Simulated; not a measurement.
**NbPO5 (P4/nmm): V_O (site 2), q = +1**

How does the lattice of NbPO5 (P4/nmm) respond to V_O (site 2) at charge +1, and which states lie at the filling edge? The model is a cell of 56 host atoms with 1 O taken out.

Main program and level: unnamed code; plane-wave PAW DFT, PBEsol; relaxation and single points of a defect supercell at fixed charge in a uniform background.

## 1. The structure

The cell holds 55 atoms: 8 Nb, 8 P and 39 O. Cell: a = 9.119 Å, b = 9.119 Å, c = 8.146 Å, α = 90.0°, β = 90.0°, γ = 90.0°. It derives from NbPO5 (space group P4/nmm). Nearest the centre at fractional (0.250, 0.250, 0.606): Nb3 at 1.77 Å, Nb31 at 2.30 Å, O19 at 2.82 Å, O9 at 2.82 Å, O17 at 2.82 Å, O11 at 2.82 Å, O46 at 2.84 Å, O37 at 2.84 Å. The cell carries charge +1.

Coordinates:

```xyz
55
Lattice="6.4483 6.4483 0.0000 -6.4483 6.4483 0.0000 0.0000 0.0000 8.1461" Properties=species:S:1:pos:R:3 pbc="T T T"
Nb   -3.2242    6.4483    0.9018
Nb    3.2242    6.4483    0.9018
Nb    0.0000    3.2242    3.1712
Nb    0.0000    9.6725    3.1712
P     0.0000    0.0000    2.0365
P     0.0000    6.4483    2.0365
P    -3.2242    3.2242    2.0365
P     3.2242    3.2242    2.0365
O     0.0000    5.1904    2.9175
O     0.0000   11.6387    2.9175
O     0.0000    1.2580    2.9175
O     0.0000    7.7063    2.9175
O     0.0000    3.2242    0.8671
O     0.0000    9.6725    0.8671
O    -3.2242    6.4483    3.2059
O     3.2242    6.4483    3.2059
O    -1.9662    3.2242    2.9175
O    -1.9662    9.6725    2.9175
O     1.9662    3.2242    2.9175
O     1.9662    9.6725    2.9175
O    -5.1904    6.4483    1.1555
O     1.2580    6.4483    1.1555
O    -3.2242    8.4145    1.1555
O     3.2242    8.4145    1.1555
O    -3.2242    4.4821    1.1555
O     3.2242    4.4821    1.1555
O    -1.2580    6.4483    1.1555
O     5.1904    6.4483    1.1555
Nb   -3.2242    6.4483    4.9749
Nb    3.2242    6.4483    4.9749
Nb    0.0000    3.2242    7.2443
Nb    0.0000    9.6725    7.2443
P     0.0000    0.0000    6.1096
P     0.0000    6.4483    6.1096
P    -3.2242    3.2242    6.1096
P     3.2242    3.2242    6.1096
O     0.0000    5.1904    6.9906
O     0.0000   11.6387    6.9906
O     0.0000    1.2580    6.9906
O     0.0000    7.7063    6.9906
O     0.0000    9.6725    4.9402
O    -3.2242    6.4483    7.2789
O     3.2242    6.4483    7.2789
O    -1.9662    3.2242    6.9906
O    -1.9662    9.6725    6.9906
O     1.9662    3.2242    6.9906
O     1.9662    9.6725    6.9906
O    -5.1904    6.4483    5.2285
O     1.2580    6.4483    5.2285
O    -3.2242    8.4145    5.2285
O     3.2242    8.4145    5.2285
O    -3.2242    4.4821    5.2285
O     3.2242    4.4821    5.2285
O    -1.2580    6.4483    5.2285
O     5.1904    6.4483    5.2285
```

Known beforehand: the electronic dielectric constant, (4.22, 4.22, 4.06), and the static one, (14.19, 14.19, 7.81), computed on the host (DFPT, PBEsol).

The cell's shortest repeat is 8.1 Å.

The run is spin-polarised, with the moment locked to 1 μB.

## 2. Relaxing the atoms, PBEsol

Random displacements of about 0.03 Å break the site symmetry at the start, so that the relaxation can reach a distorted minimum if there is one. Forces are taken at one point at (¼, ¼, ¼). The cell holds 1 electron fewer than the neutral one, with a uniform background that keeps it neutral on the whole. The electron count is odd, so at least one spin is unpaired; this run locks the moment at 1 μB.

File qp1_M1.relax/input.yaml:

```yaml
crystal:
  lattice:
    - [6.44834436, 6.44834436, 0.0]
    - [-6.44834436, 6.44834436, 0.0]
    - [0.0, 0.0, 4.07303905]
  atoms:
    - { symbol: Nb, position: [0.25, 0.75, 0.22141392] }
    - { symbol: Nb, position: [0.75, 0.25, 0.22141392] }
    - { symbol: Nb, position: [0.25, 0.25, 0.77858608] }
    - { symbol: Nb, position: [0.75, 0.75, 0.77858608] }
    - { symbol: P, position: [0.0, 0.0, 0.5] }
    - { symbol: P, position: [0.5, 0.5, 0.5] }
    - { symbol: P, position: [0.0, 0.5, 0.5] }
    - { symbol: P, position: [0.5, 0.0, 0.5] }
    - { symbol: O, position: [0.40245816, 0.40245816, 0.71630465] }
    - { symbol: O, position: [0.90245816, 0.90245816, 0.71630465] }
    - { symbol: O, position: [0.09754184, 0.09754184, 0.71630465] }
    - { symbol: O, position: [0.59754184, 0.59754184, 0.71630465] }
    - { symbol: O, position: [0.25, 0.25, 0.2128988] }
    - { symbol: O, position: [0.75, 0.75, 0.2128988] }
    - { symbol: O, position: [0.25, 0.75, 0.7871012] }
    - { symbol: O, position: [0.75, 0.25, 0.7871012] }
    - { symbol: O, position: [0.09754184, 0.40245816, 0.71630465] }
    - { symbol: O, position: [0.59754184, 0.90245816, 0.71630465] }
    - { symbol: O, position: [0.40245816, 0.09754184, 0.71630465] }
    - { symbol: O, position: [0.90245816, 0.59754184, 0.71630465] }
    - { symbol: O, position: [0.09754184, 0.90245816, 0.28369535] }
    - { symbol: O, position: [0.59754184, 0.40245816, 0.28369535] }
    - { symbol: O, position: [0.40245816, 0.90245816, 0.28369535] }
    - { symbol: O, position: [0.90245816, 0.40245816, 0.28369535] }
    - { symbol: O, position: [0.09754184, 0.59754184, 0.28369535] }
    - { symbol: O, position: [0.59754184, 0.09754184, 0.28369535] }
    - { symbol: O, position: [0.40245816, 0.59754184, 0.28369535] }
    - { symbol: O, position: [0.90245816, 0.09754184, 0.28369535] }
  supercell: [1, 1, 2]
  defects: [{ vacancy: 40 }]
total_charge: 1
basis:
  ecutwfc: 420
  xc_grid: 2
hamiltonian:
  xc: pbesol
kpoints:
  mp_grid: { grid: [1, 1, 1], shift: [0.25, 0.25, 0.25] }
magnetization:
  spin_polarized: true
  initial_magnetization: 1
  spin_locking: { lock_magnetization: hard }
scf:
  occupations: { method: fixed }
  max_iter: 80
output:
  forces: true
  charged_corrections: { epsilon: [4.22, 4.22, 4.06], static_epsilon: [14.19, 14.19, 7.81] }
relax:
  f_tol: 0.02
  max_steps: 80
  random_displacement: { amplitude: 0.03, seed: 8713 }
checkpoint:
  write: "../qp1_M1.relax.run"
  compress: false
  write_wavefunctions: true
  write_every: 100000
```

Run with:

```
$ dft run input.yaml --threads 2 --pin off --max-ram 3768MiB --backend cpu --events-out ev --progress --plain --runs-dir out
```

Numbers of over 12 decimals in the logs are rounded to 6 here.

The log of the run:

```text
[... repeated set-up lines and file paths are left out, and long positions are rounded to six places ...]
Engine: dft, aarch64-unknown-linux-gnu
Pseudopotentials: kind: paw
Pseudopotential: Nb, paw, valence charge 13, recommended cutoff 420 eV (normal), Nb.paw
Pseudopotential: P, paw, valence charge 5, recommended cutoff 420 eV (normal), P.paw
Pseudopotential: O, paw, valence charge 6, recommended cutoff 420 eV (normal), O.paw
Functional definition: PBEsol
  exchange = pbesol_x
  correlation = pbesol_c
Crystal: 55 atoms, lattice volume = 677.447 Å³
Basis set: ecut = 420 eV, 13311 PW (Γ), exchange–correlation on 128×128×120 points (8 copies of the dense FFT grid, shifted against one another)
Bands: 244, of which v1, the nominal top of the filled ones, is band 189 counted from 1 (188 counted from 0)
Symmetry: 1 space group operations
k-points: 1
Non-local potential: Nb, projectors of the file, l = 0: 3, l = 1: 2, l = 2: 2, l = 3: 1
Non-local potential: P, projectors of the file, l = 0: 2, l = 1: 2, l = 2: 2
Non-local potential: O, projectors of the file, l = 0: 2, l = 1: 2, l = 2: 1
PAW form: soft (Blöchl's): semilocal exchange-correlation on the pseudo side does not see the compensation charge
PAW frozen core: Nb, regenerated for the run's functional, and the local potential with it (the file was generated under x = pbe(κ = 0.804, μ = 0.219515), c = pbe(β = 0.066725))
PAW frozen core: P, regenerated for the run's functional, and the local potential with it (the file was generated under x = pbe(κ = 0.804, μ = 0.219515), c = pbe(β = 0.066725))
PAW frozen core: O, regenerated for the run's functional, and the local potential with it (the file was generated under x = pbe(κ = 0.804, μ = 0.219515), c = pbe(β = 0.066725))
PAW one-centre angular grid: Nb, 590 points (default); XC on 64 Gauss nodes
PAW one-centre angular grid: P, 110 points (default); XC on 64 Gauss nodes
PAW one-centre angular grid: O, 110 points (default); XC on 64 Gauss nodes
Initial density: superposition of atomic densities (chi_scale 0.1, normalization cell, long waves kept (reshape's long-wave potential 0.18 eV rms))
Starting moments: Σ|m| = 1 μB on 55 of 55 sites
Initial wavefunctions: pseudopotential atomic-orbital guess
Functional: x = pbesol(κ = 0.804, μ = 0.123457), c = pbesol(β = 0.046)
SCF iter   1: F=—  HF=-63817.820756 eV  |F-HF|=—  |Δ(HF+E_count)|=         —  Δρ=5.34e-2 (↑5.20e-2 ↓5.34e-2)  dr2=6.88e1  dr2_m=1.83e-1  M=1.000 μB ∫|m|=1.059 μB  β_m=0.30  ethr=3.10e-3  ⟨swp⟩=5.0  Hψ=1492  notcnv=0  defer=104
preconditioner: auto → Resta (q_TF=auto, 2.474 Å⁻¹)  ε∞=4.3  [insulator: Δε(μ)=0.156 eV  Ē_g=13.894 eV  n_scr=162 (ndim 8)  ℏωp=25.2 eV  f_vac=0.004  ε∞_Penn≈4.3]
spin=Collinear: Resta preconditioning applied to the charge; magnetization (m = ρ↑ − ρ↓) channel mixes plain (no charge-response kernel on spin).
SCF iter   2: F=—  HF=-63803.973771 eV  |F-HF|=—  |Δ(HF+E_count)|=    1.38e1  Δρ=2.76e-2 (↑2.73e-2 ↓2.76e-2)  dr2=1.71e1  dr2_m=9.69e-2  M=1.000 μB ∫|m|=1.056 μB  β_m=0.41  ethr=3.10e-3  ⟨swp⟩=2.0  Hψ=826  notcnv=0  defer=106
SCF iter   3: F=—  HF=-63800.440917 eV  |F-HF|=—  |Δ(HF+E_count)|=    3.53e0  Δρ=1.28e-2 (↑1.28e-2 ↓1.27e-2)  dr2=2.66e0  dr2_m=2.10e-2  M=1.000 μB ∫|m|=1.097 μB  β_m=0.54  ethr=3.10e-3  ⟨swp⟩=2.0  Hψ=722  notcnv=0  defer=106
SCF iter   4: F=—  HF=-63800.198446 eV  |F-HF|=—  |Δ(HF+E_count)|=   2.42e-1  Δρ=4.64e-3 (↑4.64e-3 ↓4.59e-3)  dr2=3.64e-1  dr2_m=1.36e-3  M=1.000 μB ∫|m|=1.125 μB  β_m=0.56  ethr=7.05e-4  ⟨swp⟩=2.5  Hψ=700  notcnv=0  defer=107
SCF iter   5: F=—  HF=-63800.209842 eV  |F-HF|=—  |Δ(HF+E_count)|=   1.14e-2  Δρ=1.66e-3 (↑1.66e-3 ↓1.58e-3)  dr2=7.07e-2  dr2_m=2.69e-4  M=1.000 μB ∫|m|=1.136 μB  β_m=0.59  ethr=9.65e-5  ⟨swp⟩=2.5  Hψ=703  notcnv=0  defer=107
SCF iter   6: F=—  HF=-63800.224857 eV  |F-HF|=—  |Δ(HF+E_count)|=   1.50e-2  Δρ=6.47e-4 (↑6.18e-4 ↓6.47e-4)  dr2=1.07e-2  dr2_m=5.61e-5  M=1.000 μB ∫|m|=1.142 μB  β_m=0.65  ethr=1.87e-5  ⟨swp⟩=2.5  Hψ=641  notcnv=0  defer=107
SCF iter   7: F=—  HF=-63800.229735 eV  |F-HF|=—  |Δ(HF+E_count)|=   4.88e-3  Δρ=3.73e-4 (↑3.73e-4 ↓3.57e-4)  dr2=3.67e-3  dr2_m=1.15e-5  M=1.000 μB ∫|m|=1.147 μB  β_m=0.67  ethr=2.84e-6  ⟨swp⟩=3.0  Hψ=692  notcnv=0  defer=107
SCF iter   8: F=—  HF=-63800.232987 eV  |F-HF|=—  |Δ(HF+E_count)|=   3.25e-3  Δρ=1.73e-4 (↑1.69e-4 ↓1.73e-4)  dr2=9.27e-4  dr2_m=1.34e-6  M=1.000 μB ∫|m|=1.149 μB  β_m=0.56  ethr=9.72e-7  ⟨swp⟩=2.0  Hψ=739  notcnv=0  defer=107
SCF iter   9: F=—  HF=-63800.233017 eV  |F-HF|=—  |Δ(HF+E_count)|=   2.95e-5  Δρ=5.50e-5 (↑5.30e-5 ↓5.50e-5)  dr2=6.20e-5  dr2_m=2.88e-7  M=1.000 μB ∫|m|=1.149 μB  β_m=0.69  ethr=2.46e-7  ⟨swp⟩=2.0  Hψ=632  notcnv=0  defer=107
SCF iter  10: F=—  HF=-63800.233062 eV  |F-HF|=—  |Δ(HF+E_count)|=   4.54e-5  Δρ=2.83e-5 (↑2.83e-5 ↓2.76e-5)  dr2=1.99e-5  dr2_m=1.00e-7  M=1.000 μB ∫|m|=1.149 μB  β_m=0.75  ethr=1.65e-8  ⟨swp⟩=3.0  Hψ=689  notcnv=0  defer=107
SCF iter  11: F=—  HF=-63800.233073 eV  |F-HF|=—  |Δ(HF+E_count)|=   1.07e-5  Δρ=2.06e-5 (↑1.97e-5 ↓2.06e-5)  dr2=1.10e-5  dr2_m=2.71e-8  M=1.000 μB ∫|m|=1.149 μB  β_m=0.66  ethr=2.65e-9  ⟨swp⟩=4.0  Hψ=1349  notcnv=0
SCF iter  12: F=-63800.233074 eV  HF=-63800.233074 eV  |F-HF|=2.21e-8  |Δ(HF+E_count)|=   1.17e-6  Δρ=5.67e-6 (↑5.67e-6 ↓5.35e-6)  dr2=8.50e-7  dr2_m=5.27e-9  M=1.000 μB ∫|m|=1.149 μB  ethr=2.65e-9  ⟨swp⟩=3.5  Hψ=1122  notcnv=0
SCF 1 converged in 12 iterations: F = -63800.233074 eV  dr2 = 8.50e-7
  greatest PAW one-centre occupation: 0.998 electrons in one spin orbital (limit 2), on the Nb atom at site 29 (counted from 0), in its partial waves of l = 0
relax step   1: F+E_penalty+E_count = -63800.23307387 eV  Δ(F+E_penalty+E_count) = +0.000e0 eV  max|allowed force component| = 2.826e0 eV/Å  Δτ_max = 0.0000 Å  (12 SCF iters, dr2 threshold 1.00e-5 eV, accepted)
[... the SCF cycles and remarks between the steps are left out from here to the last step ...]
relax step   2: F+E_penalty+E_count = -63800.95791474 eV  Δ(F+E_penalty+E_count) = -7.248e-1 eV  max|allowed force component| = 1.823e0 eV/Å  Δτ_max = 0.0886 Å  (8 SCF iters, dr2 threshold 1.00e-4 eV, accepted)
relax step   3: F+E_penalty+E_count = -63801.28565262 eV  Δ(F+E_penalty+E_count) = -3.277e-1 eV  max|allowed force component| = 3.705e-1 eV/Å  Δτ_max = 0.0810 Å  (12 SCF iters, dr2 threshold 1.00e-4 eV, accepted)
relax step   4: F+E_penalty+E_count = -63801.36689403 eV  Δ(F+E_penalty+E_count) = -8.124e-2 eV  max|allowed force component| = 1.135e0 eV/Å  Δτ_max = 0.0801 Å  (11 SCF iters, dr2 threshold 8.58e-6 eV, accepted)
[...]
SCF iter   1: F=—  HF=-63801.684593 eV  |F-HF|=—  |Δ(HF+E_count)|=         —  Δρ=6.98e-5 (↑6.98e-5 ↓6.78e-5)  dr2=6.22e-5  dr2_m=9.06e-7  M=1.000 μB ∫|m|=1.167 μB  β_m=0.30  ethr=1.67e-7  ⟨swp⟩=4.5  Hψ=967  notcnv=0  defer=107
SCF iter   2: F=—  HF=-63801.686153 eV  |F-HF|=—  |Δ(HF+E_count)|=   1.56e-3  Δρ=5.02e-5 (↑5.02e-5 ↓4.89e-5)  dr2=3.25e-5  dr2_m=4.81e-7  M=1.000 μB ∫|m|=1.167 μB  β_m=0.65  ethr=1.65e-8  ⟨swp⟩=2.0  Hψ=557  notcnv=0  defer=105
SCF iter   3: F=—  HF=-63801.686146 eV  |F-HF|=—  |Δ(HF+E_count)|=   6.73e-6  Δρ=1.62e-5 (↑1.62e-5 ↓1.35e-5)  dr2=5.53e-6  dr2_m=1.10e-7  M=1.000 μB ∫|m|=1.167 μB  β_m=0.56  ethr=8.62e-9  ⟨swp⟩=2.5  Hψ=685  notcnv=0  defer=103
SCF iter   4: F=—  HF=-63801.686146 eV  |F-HF|=—  |Δ(HF+E_count)|=   7.46e-7  Δρ=6.17e-6 (↑6.17e-6 ↓4.35e-6)  dr2=4.04e-7  dr2_m=3.32e-8  M=1.000 μB ∫|m|=1.167 μB  β_m=0.71  ethr=1.47e-9  ⟨swp⟩=2.0  Hψ=668  notcnv=0  defer=103
SCF iter   5: F=—  HF=-63801.686146 eV  |F-HF|=—  |Δ(HF+E_count)|=   9.26e-8  Δρ=4.40e-6 (↑4.40e-6 ↓3.03e-6)  dr2=2.93e-7  dr2_m=1.77e-8  M=1.000 μB ∫|m|=1.167 μB  β_m=0.70  ethr=2.65e-11  ⟨swp⟩=5.0  Hψ=1498  notcnv=0
iter 6 did not close the SCF: its close was put off for a magnetic moment that had not settled (scf_convergence_deferred on its scf_iter line)
SCF iter   6: F=-63801.686146 eV  HF=-63801.686146 eV  |F-HF|=1.47e-8  |Δ(HF+E_count)|=   1.32e-8  Δρ=2.26e-6 (↑2.26e-6 ↓1.05e-6)  dr2=4.11e-8  dr2_m=6.89e-9  M=1.000 μB ∫|m|=1.167 μB  β_m=0.78  ethr=2.65e-11  ⟨swp⟩=2.0  Hψ=1625  notcnv=0
iter 7 did not close the SCF: its close was put off for a magnetic moment that had not settled (scf_convergence_deferred on its scf_iter line)
SCF iter   7: F=-63801.686146 eV  HF=-63801.686146 eV  |F-HF|=1.25e-8  |Δ(HF+E_count)|=   6.55e-9  Δρ=1.55e-6 (↑1.55e-6 ↓6.88e-7)  dr2=2.33e-8  dr2_m=3.23e-9  M=1.000 μB ∫|m|=1.167 μB  β_m=0.86  ethr=1.09e-11  ⟨swp⟩=2.5  Hψ=1311  notcnv=0
iter 8 did not close the SCF: its close was put off for a magnetic moment that had not settled (scf_convergence_deferred on its scf_iter line)
SCF iter   8: F=-63801.686146 eV  HF=-63801.686146 eV  |F-HF|=8.66e-9  |Δ(HF+E_count)|=   4.18e-9  Δρ=9.65e-7 (↑9.65e-7 ↓6.09e-7)  dr2=1.21e-8  dr2_m=9.07e-10  M=1.000 μB ∫|m|=1.167 μB  β_m=0.77  ethr=6.19e-12  ⟨swp⟩=2.5  Hψ=1314  notcnv=0
SCF iter   9: F=-63801.686146 eV  HF=-63801.686146 eV  |F-HF|=6.98e-10  |Δ(HF+E_count)|=  8.95e-10  Δρ=3.31e-7 (↑3.31e-7 ↓2.22e-7)  dr2=1.46e-9  dr2_m=1.04e-10  M=1.000 μB ∫|m|=1.167 μB  ethr=3.21e-12  ⟨swp⟩=2.0  Hψ=1277  notcnv=0
SCF 17 converged in 9 iterations: F = -63801.686146 eV  dr2 = 1.46e-9
relax step  17: F+E_penalty+E_count = -63801.68614566 eV  Δ(F+E_penalty+E_count) = -1.012e-4 eV  max|allowed force component| = 1.771e-2 eV/Å  Δτ_max = 0.0023 Å  (9 SCF iters, accepted)
NSCF: frozen V_eff on 1 k-points
the band table was solved once a step of the walk had ended and its energy, with any forces and stress, was formed, with the checks that follow a solve (2314 applications of the Hamiltonian). They found nothing against the state; [...]
SCF converged after 9 iterations
Stability checked in part: among states of this total moment the steps that led to this state did not find it unstable. No probe was made; neither looks for a lower state of another moment (fixed_total_moment; see scf.lower_state_search)
Magnetization: 1.0000 μB (189.0000 up, 188.0000 down)
Absolute magnetization: 1.1687 μB (∫|ρ↑−ρ↓|, with the PAW one-centre terms)
Spin contamination: 0.0031 ħ² per cell (⟨S²⟩ above its minimum at these occupations)
Per-site moments (μB) at R_I (Å): [(0.000932852, 0.729816), (0.000946071, 0.729760), (0.272543, 0.764690), [... 52 left out ...]
Free energy (F): -63801.686146 eV
Harris-Foulkes:  -63801.686146 eV  (|F-HF|=6.98e-10)
Internal energy: -63801.686146 eV  (E = F + TS)
E sigma→0 (E₀):  -63801.686146 eV
Fermi energy:    8.074792 (↑ 8.074792, ↓ 5.432665) eV
--- Per-component energies (eV) ---
  E_band       = -2452.251387
  E_kinetic    = 10626.113881
  E_local      = -25995.829874  (includes V_loc(G=0)·N_el)
  E_nonlocal   = 3063.609948
  E_hartree    = 9001.513520
  E_xc         = -4719.181948
  E_vxc        = -5821.981344  (∫ρ·V_xc dr)
  E_paw        = -34519.297502  (= ΣΔE_a)
  E_vpaw       = -2327.287752  (= ΣTr[D̂ρ^β])
  E_aug_tail   = 0.096524  (compensation charges beyond the density's cutoff)
  E_ewald      = -21261.965362
  E_core_change = 3.254668  (= ΣΔE_core)
  E_smearing   = -0.000000  (= −TS)
  E_closure    = 0.000000  (closes the sum)
  E_deformation_potential = 14.126305  (in the stress; not in F)
  Σ components = -63801.686146   (vs F -63801.686146, Δ=0.00e0)
--- Forces (eV/Å), atoms counted from 1 ---
  atom   1  Nb     0.00318406    -0.00030301     0.00123226
  atom   2  Nb     0.00025285     0.00029155     0.00026817
  atom   3  Nb     0.00284918    -0.00101372     0.00221911
  [... 5 atoms left out ...]
  atom   9  O      0.00239014    -0.00286840     0.00563383
  [... 1 atom left out ...]
  atom  11  O     -0.00282487     0.00244437     0.00143726
  [... 5 atoms left out ...]
  atom  17  O     -0.00928749    -0.00342063    -0.00262725
  [... 1 atom left out ...]
  atom  19  O      0.00209137     0.00306203    -0.00070554
  [... 11 atoms left out ...]
  atom  31  Nb     0.00012339     0.00045733     0.00138939
  [... 5 atoms left out ...]
  atom  37  O      0.00625069    -0.00473230    -0.00169706
  [... 1 atom left out ...]
  atom  39  O     -0.00383625     0.00293566    -0.00175170
  [... 4 atoms left out ...]
  atom  44  O     -0.00174467    -0.00283708     0.00460971
  [... 1 atom left out ...]
  atom  46  O      0.00076306     0.00322043     0.00193610
  [... 9 atoms left out ...]
  max |Σ_I F_I| component: 7.94e-6 eV/Å
--- Charged-cell corrections in eV (Makov–Payne, q = +1.000 e, ε = [14.190, 14.190, 7.810]) ---
  F (periodic)     = -63801.686146  (uncorrected; the corrections below are reported, never added to it)
  E_corr1          = +0.197623  (monopole, q²α_M/2ε̄L, of the cell on which ε is isotropic)
  F Makov-Payne    = -63801.488523  (F + E_corr1; no measured alignment; for a localised charge, not one spread in a band: unchecked)
  no potential alignment in this run, which stands beside a crystal: run the host's input off dft write-host-input, and read the two finished runs by dft place-levels (neither reads a slab, a wire or a sheet, whose cell leaves a vacuum)
--- Band table (eV) ---
  k-point 0 ↑: bands = ["-49.4958", "-49.1588", "-48.9792", "-48.9110", [... 236 left out ...] "15.4915", "15.5220", "15.6083", "15.6660"]
  k-point 0 ↓: bands = ["-49.3126", "-48.9772", "-48.9107", "-48.9080", [... 236 left out ...] "15.5005", "15.5293", "15.6157", "15.6806"]
--- Relaxed structure (17 steps of the walk, 15 accepted, 0 SCFs on fresh bases) ---
  F+E_penalty+E_count = -63801.68614566 eV   max|allowed force component| = 1.771e-2 eV/Å
  atoms:
    - { symbol: Nb, position: [0.249878, 0.750090, 0.111952] }
    - { symbol: Nb, position: [0.749851, 0.250049, 0.112030] }
    - { symbol: Nb, position: [0.249805, 0.250095, 0.342128] }
    [... 5 atoms left out ...]
    - { symbol: O, position: [0.400939, 0.400981, 0.358711] }
    [... 1 atom left out ...]
    - { symbol: O, position: [0.098604, 0.099168, 0.358691] }
    [... 5 atoms left out ...]
    - { symbol: O, position: [0.095567, 0.404877, 0.365822] }
    [... 1 atom left out ...]
    - { symbol: O, position: [0.404220, 0.095269, 0.365978] }
    [... 11 atoms left out ...]
    - { symbol: Nb, position: [0.249814, 0.249704, 0.892131] }
    [... 5 atoms left out ...]
    - { symbol: O, position: [0.397317, 0.397389, 0.848623] }
    [... 1 atom left out ...]
    - { symbol: O, position: [0.102256, 0.101999, 0.849082] }
    [... 4 atoms left out ...]
    - { symbol: O, position: [0.099934, 0.399609, 0.846680] }
    [... 1 atom left out ...]
    - { symbol: O, position: [0.399659, 0.099813, 0.846639] }
    [... 9 atoms left out ...]
```

It took 11 min on 2 threads of Arm Neoverse V2, shared host; peak memory 2 GiB.

[end of part 1 of 2]

[Logs are printed without paths, hosts, clocks, repeated set-up lines and the standing remarks that a program may print on its own settings, such as how far it seeks lower states.]

[Hosts, paths, dates, database ids (printed as entryN), source tags and the programs' standing remarks are cut or masked in the printed files.]

[A defect's name tells the site on which it was built; relaxed atoms can leave that site.]

[For some hosts the program warned that the k-mesh of the response run may be too coarse for force constants and the static dielectric constant; such warnings are not shown here.]
